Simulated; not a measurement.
# V_O-V_Sr in SrO (Fm-3m), charge +1, part 2 of 2

How does the lattice of SrO (Fm-3m) respond to V_O-V_Sr at charge +1, and which states lie at the filling edge? The model is a cell of 54 host atoms with 1 O and 1 Sr taken out.

Plane-wave PAW DFT, r2SCAN; relaxation and single points of a defect supercell at fixed charge in a uniform background.

So far: The starting structure; Relaxation, r2SCAN.

### Step 3. Single point

Level of this step: plane-wave PAW DFT, r2SCAN; single point of a charged defect supercell on the structure relaxed with r2SCAN; PAW set soft_1.

The relaxed structure is kept and the sampling changed to a 2×2×2 shifted mesh. This run also reports how far each state near the gap is spread, and the spin density at the nuclei.

The sampling is now a 2×2×2 shifted mesh.

The input, qp1_M1.point/input.yaml:

```yaml
crystal:
  checkpoint: "../qp1_M1.relax.run"
  host: checkpoint
total_charge: 1
basis:
  ecutwfc: 500
  xc_grid: 2
hamiltonian:
  xc: r2scan
  pseudopotentials: { kind: paw, paw: { folder: soft_1 } }
kpoints:
  mp_grid: { grid: [2, 2, 2], shift: [0.5, 0.5, 0.5] }
magnetization:
  spin_polarized: true
  initial_magnetization: 1
  spin_locking: { lock_magnetization: hard }
scf:
  occupations: { method: fermi_dirac, width: 0.01 }
  max_iter: 80
output:
  forces: true
  eigenvalues: true
  charged_corrections:
    epsilon: 3.86
    static_epsilon: 21.43
    defect_position: [0.583333, 0.583333, 0.416667]
  eigenstates: { localisation: true }
  populations: true
  efg: {}
checkpoint:
  read: "../qp1_M1.relax.run"
  write: "../qp1_M1.point.run"
  compress: false
  write_wavefunctions: false
  write_every: 100000
```

Run with:

```sh
dft run input.yaml --threads 4 --pin off --max-ram 15073MiB --backend cpu --events-out ev --progress --plain --runs-dir out
```

Numbers of over 12 decimals in the logs are rounded to 6 here.

What it wrote:

```text
[...]
crystal.checkpoint: the structure is that of <dir>, a `relax` run, at its step 5: its result, under r2scan at a charge of 1 e; 52 atoms read, 0 with a starting moment; crystal.structure_sha256 for this input is
Sr: output.efg is read without spin–orbit coupling, which moves field gradients at and beside such atoms by some per cent and up to a factor of two; PAW files take it under magnetization.noncollinear and magnetization.spin_orbit
[...]
Crystal: 52 atoms, lattice volume = 927.516 Å³
Basis set: ecut = 500 eV, 23505 PW (Γ), exchange–correlation on 160×160×160 points (8 copies of the dense FFT grid, shifted against one another)
Bands: 260, of which v1, the nominal top of the filled ones, is band 208 counted from 1 (207 counted from 0)
Symmetry: 1 space group operations
[...]
k-points: 4 of 8 (time reversal used)
[...]
Stability of the state it starts from, as read at its close in the collinear treatment: not read, because the mixer in use, unlike msr1, does not test its closes by its own steps (another_mixer); its run was given moments
Starting moments: Σ|m| = 1 μB on 52 of 52 sites; this step starts from the density that it was given
[...]
SCF iter  16: F=-107307.636536 eV  HF=-107307.636536 eV  |F-HF|=3.64e-9  |Δ(HF+E_count)|=   1.34e-8  Δρ=4.02e-7 (↑3.80e-7 ↓4.02e-7)  dr2=5.25e-9  dr2_τ=4.87e-11  dr2_m=4.34e-11  M=1.000 μB ∫|m|=1.216 μB  ethr=6.19e-12  ⟨swp⟩=3.0  Hψ=4389  notcnv=0
SCF 1 converged in 16 iterations: F = -107307.636536 eV  dr2 = 5.25e-9
[...]
this state was not tested for a lower state beside it, because the mixer in use, unlike msr1, does not test its closes by its own steps (another_mixer; see scf.mixing.algorithm and scf.lower_state_search)
SCF converged after 16 iterations
Magnetization: 1.0000 μB (208.0000 up, 207.0000 down)
Absolute magnetization: 1.2146 μB (∫|ρ↑−ρ↓|, with the PAW one-centre terms)
[...]
Per-site moments (μB) at R_I (Å): [(-0.000279503, 1.061240), (0.106536, 0.990571), (-0.000276546, 1.060783), [... 49 left out ...]
Free energy (F): -107307.636536 eV
[...]
Internal energy: -107307.633817 eV  (E = F + TS)
E sigma→0 (E₀):  -107307.635177 eV
Entropy (-TS):   -0.002719 eV (-0.052 meV/atom)
Fermi energy:    7.075627 (↑ 8.390202, ↓ 7.075554) eV
[...]
--- Forces (eV/Å), atoms counted from 1 ---
  atom   1  Sr     0.00478795    -0.00084720    -0.01762262
  atom   2  O      0.00191093    -0.01951889    -0.00948280
  [... 12 atoms left out ...]
  atom  15  Sr     0.02399006    -0.03099422     0.00615366
  [... 6 atoms left out ...]
  atom  22  O      0.00085307     0.00822964    -0.01020274
  [... 7 atoms left out ...]
  atom  30  Sr    -0.00629085     0.00338776     0.00161180
  [... 1 atom left out ...]
  atom  32  Sr    -0.00462376     0.00973958     0.02721345
  atom  33  O     -0.01379251     0.01685952     0.00110041
  [... 1 atom left out ...]
  atom  35  O     -0.03159536     0.01908741    -0.01723724
  [... 6 atoms left out ...]
  atom  42  Sr     0.00617791    -0.00558911     0.01621874
  [... 1 atom left out ...]
  atom  44  Sr     0.00613051    -0.00122769     0.02263540
  atom  45  O      0.02618766    -0.02402614    -0.01963686
  [... 1 atom left out ...]
  atom  47  O      0.02170965    -0.03842338    -0.00269631
  [... 5 atoms left out ...]
  max |Σ_I F_I| component: 8.76e-3 eV/Å
--- PAW observables at the nuclei: V_zz in 10²¹ V/m², potentials from the cell's mean, atoms counted from 1 ---
  [... 28 lines on atoms farther from the defect left out ...]
  atom  15  Sr V_zz =    +2.052973   η = 0.8527   by run symmetry: allowed
            electrostatic potential = -5510.835547 V   contact ρ = 414135.348191 e/Å³   contact ρ_s (e/Å³): all electrons -0.122065, valence -0.116300
  [... 12 lines on atoms farther from the defect left out ...]
  atom  22  O  V_zz =    +1.037046   η = 0.2204   by run symmetry: allowed
[...]
atom  30  Sr V_zz =   +12.368520   η = 0.1323   by run symmetry: allowed
[...]
atom  32  Sr V_zz =   +12.386286   η = 0.1523   by run symmetry: allowed
[...]
atom  33  O  V_zz =    +4.541946   η = 0.0096   by run symmetry: allowed
[...]
atom  35  O  V_zz =    +4.184271   η = 0.0315   by run symmetry: allowed
[...]
atom  42  Sr V_zz =   +12.347963   η = 0.1531   by run symmetry: allowed
[...]
atom  44  Sr V_zz =   +12.415046   η = 0.1323   by run symmetry: allowed
[...]
atom  45  O  V_zz =    +4.289810   η = 0.0082   by run symmetry: allowed
[...]
atom  47  O  V_zz =    +4.226534   η = 0.0188   by run symmetry: allowed
[...]
--- Charged-cell corrections in eV (Makov–Payne, q = +1.000 e, ε = 3.860 of the electrons, 21.430 with the ions) ---
[...]
E_corr1          = +0.552417  (monopole, q²α_M/2εL)
  F Makov-Payne    = n/a  (the rows are of the electrons' constant alone; dft place-levels tells what screens the charge)
[...]
--- Band table (eV; the first three rows and the last of 8) ---
[...]
[... further k-points left out ...]
--- Löwdin populations: 52 sites ---
  site symbol       q [e]    m [muB]
     0     Sr      8.3291    -0.0004
     1      O      7.3204     0.1126
  [... 12 atoms left out ...]
    14     Sr      8.3216    -0.0029
  [... 6 atoms left out ...]
    21      O      7.3738     0.0002
  [... 7 atoms left out ...]
    29     Sr      8.3129    -0.0018
  [... 1 atom left out ...]
    31     Sr      8.3132    -0.0018
    32      O      7.2791     0.1967
  [... 1 atom left out ...]
    34      O      7.2868     0.1831
  [... 6 atoms left out ...]
    41     Sr      8.3131    -0.0018
  [... 1 atom left out ...]
    43     Sr      8.3131    -0.0018
    44      O      7.2844     0.1872
  [... 1 atom left out ...]
    46      O      7.2861     0.1844
  [... 5 atoms left out ...]
  spilling = 0.018024 (of n_electrons = 415.000000)
```

Elapsed: 6.1 min, on 4 threads of Arm Neoverse V2, shared host; peak memory 6.2 GiB.

Under r2SCAN at a 2×2×2 shifted mesh the largest force component on this structure is 0.05 eV/Å.

States next to the filling edge at the first k-point, on the run's own zero (eigenstates.tsv). The participation number counts the atoms that a state is spread over, of 52; bands count from 0.

| spin | band | energy (eV) | occupation | participation | largest share on | share |
| --- | --- | --- | --- | --- | --- | --- |
| down | 201 | 6.929 | 1.00 | 18.7 | O31 | 0.09 |
| down | 202 | 6.968 | 1.00 | 17.3 | O4 | 0.10 |
| down | 203 | 6.971 | 1.00 | 19.7 | O31 | 0.10 |
| down | 204 | 7.007 | 1.00 | 13.4 | O29 | 0.21 |
| down | 205 | 7.018 | 1.00 | 17.1 | O27 | 0.10 |
| down | 206 | 7.051 | 0.92 | 10.4 | O29 | 0.26 |
| down | 207 | 7.149 | 0.00 | 9.3 | O33 | 0.15 |
| down | 208 | 9.779 | 0.00 | 8.7 | Sr48 | 0.17 |
| down | 209 | 11.471 | 0.00 | 42.0 | Sr34 | 0.04 |
| down | 210 | 11.489 | 0.00 | 46.5 | Sr1 | 0.03 |
| down | 211 | 11.508 | 0.00 | 45.2 | Sr48 | 0.04 |
| up | 202 | 6.894 | 1.00 | 15.1 | O31 | 0.12 |
| up | 203 | 6.905 | 1.00 | 21.0 | O29 | 0.08 |
| up | 204 | 6.905 | 1.00 | 21.5 | O31 | 0.09 |
| up | 205 | 6.938 | 1.00 | 8.3 | O29 | 0.31 |
| up | 206 | 7.000 | 1.00 | 20.1 | O27 | 0.08 |
| up | 207 | 7.007 | 1.00 | 12.3 | O27 | 0.11 |
| up | 208 | 9.768 | 0.00 | 8.6 | Sr48 | 0.17 |
| up | 209 | 11.470 | 0.00 | 41.9 | Sr34 | 0.04 |
| up | 210 | 11.489 | 0.00 | 46.5 | Sr1 | 0.03 |
| up | 211 | 11.508 | 0.00 | 45.2 | Sr48 | 0.04 |
| up | 212 | 11.952 | 0.00 | 38.2 | Sr48 | 0.08 |

Under r2SCAN at the first k-point of a 2×2×2 shifted mesh, the highest filled state is spin down, spread over 10 of 52 atoms, and the lowest empty one, 0.10 eV above it, is spin down, spread over 9 of 52 atoms.

Löwdin populations of the atoms near the centre, and their excess over far atoms of the same element, which can also hold differences between inequivalent host sites (the log counts sites from 0):

| atom | distance from the centre (Å) | electrons | excess |
| --- | --- | --- | --- |
| Sr30 | 3.04 | 8.313 | -0.014 |
| Sr32 | 3.04 | 8.313 | -0.014 |
| Sr44 | 3.05 | 8.313 | -0.014 |
| O33 | 3.05 | 7.279 | -0.079 |
| O35 | 3.05 | 7.287 | -0.071 |
| Sr42 | 3.06 | 8.313 | -0.014 |
| O45 | 3.06 | 7.284 | -0.074 |
| O47 | 3.07 | 7.286 | -0.072 |

The largest moments in the atoms' spheres: O33 0.18, O45 0.17, O47 0.17, O35 0.17, O2 0.11, O31 0.05 μB.

Isotropic hyperfine couplings from the contact spin densities (Fermi contact term with core polarisation, no dipolar part), the largest:

| atom | isotope | distance from the centre (Å) | contact spin density (e/Å³) | A (MHz) |
| --- | --- | --- | --- | --- |
| O33 | 17O | 3.05 | 0.168 | -15.1 |
| O45 | 17O | 3.06 | 0.160 | -14.4 |
| O47 | 17O | 3.07 | 0.157 | -14.1 |
| O35 | 17O | 3.05 | 0.156 | -14.0 |
| O2 | 17O | 6.40 | 0.103 | -9.3 |
| Sr25 | 87Sr | 3.82 | -0.135 | 3.9 |
| Sr28 | 87Sr | 3.82 | -0.131 | 3.8 |
| Sr15 | 87Sr | 3.81 | -0.122 | 3.5 |
| Sr38 | 87Sr | 3.82 | -0.121 | 3.5 |
| O31 | 17O | 5.91 | 0.0386 | -3.5 |

From the caveats of place-levels on the r2SCAN run of this state at a 2×2×2 shifted mesh, each cut to its opening words:

- charge +1 (1 μB): it parts from the run at its places by a charge that spreads by about 2.7 Å along one vector (1.5 Å or more is wide), by its potential at epsilon 3.86, taken [...]
- charge +1 (1 μB): its alignment with the host at atomic sites is doubtful: the cell is too small to show whether the defect's potential has decayed: take a larger one
- charge +1 (1 μB): the far atoms show a dipole or second moment of the defect's charge, for which the correction takes or leaves out 8.489 eV: further moments aren't read, and [...]
- charge +1 (1 μB): flagged: stability check not made

### Step 4. What came out

* charge: +1
* total moment: 1.00 μB, locked in the input
* energy gained in the first finished relaxation of this state as set up: 2.42 eV, from the randomly displaced start
* largest displacement from the ideal sites: 0.22 Å
* atoms nearest to the centre: Sr 3.04, Sr 3.04, Sr 3.05, O 3.05, O 3.05, Sr 3.06, O 3.06, O 3.07 Å
* correction by place-levels, image charge and alignment (r2SCAN): -0.43 eV
* highest filled state at the first k-point: spin down, spread over 10 of 52 atoms
* lowest empty state at the first k-point: 0.10 eV above it, spin down, spread over 9 of 52 atoms
* largest moment in an atom's sphere: 0.18 μB on O33; 3 others come within a tenth of that
* largest contact hyperfine coupling: -15.1 MHz (17O, O33)

**Reading.** At charge +1 the cell relaxes by 2.42 eV from its start (a figure that depends in part on that start) in its first finished relaxation; after the last one (r2SCAN) atoms stand up to 0.22 Å from the ideal sites; at the first k-point the highest filled state is spread over 10 of 52 atoms and the lowest empty one lies 0.10 eV above it. place-levels (r2SCAN) holds charge +1 at 1 μB, and puts (+1/0) at 0.09 eV above the valence top, with a gap of 3.80 eV. The energy fell by 2.421 eV from the randomly displaced start; against the sites as typed, O47 ends farthest off, by 0.22 Å, once the mean shift is taken out. Against a neutral run at the same places, place-levels reads the difference in charge as wide (2.70 Å where it is widest against the cell, wide from 1.55 Å); the carrier so read can be that of either run. Keep in mind: r2SCAN makes the gap too small and tends to spread out bound carriers.

[Logs are printed without paths, hosts, clocks, repeated set-up lines and the standing remarks that a program may print on its own settings, such as how far it seeks lower states.]

[Hosts, paths, dates, database ids (printed as entryN), source tags and the programs' standing remarks are cut or masked in the printed files.]

[A defect's name tells the site on which it was built; relaxed atoms can leave that site.]

[For some hosts the program warned that the k-mesh of the response run may be too coarse for force constants and the static dielectric constant; such warnings are not shown here.]
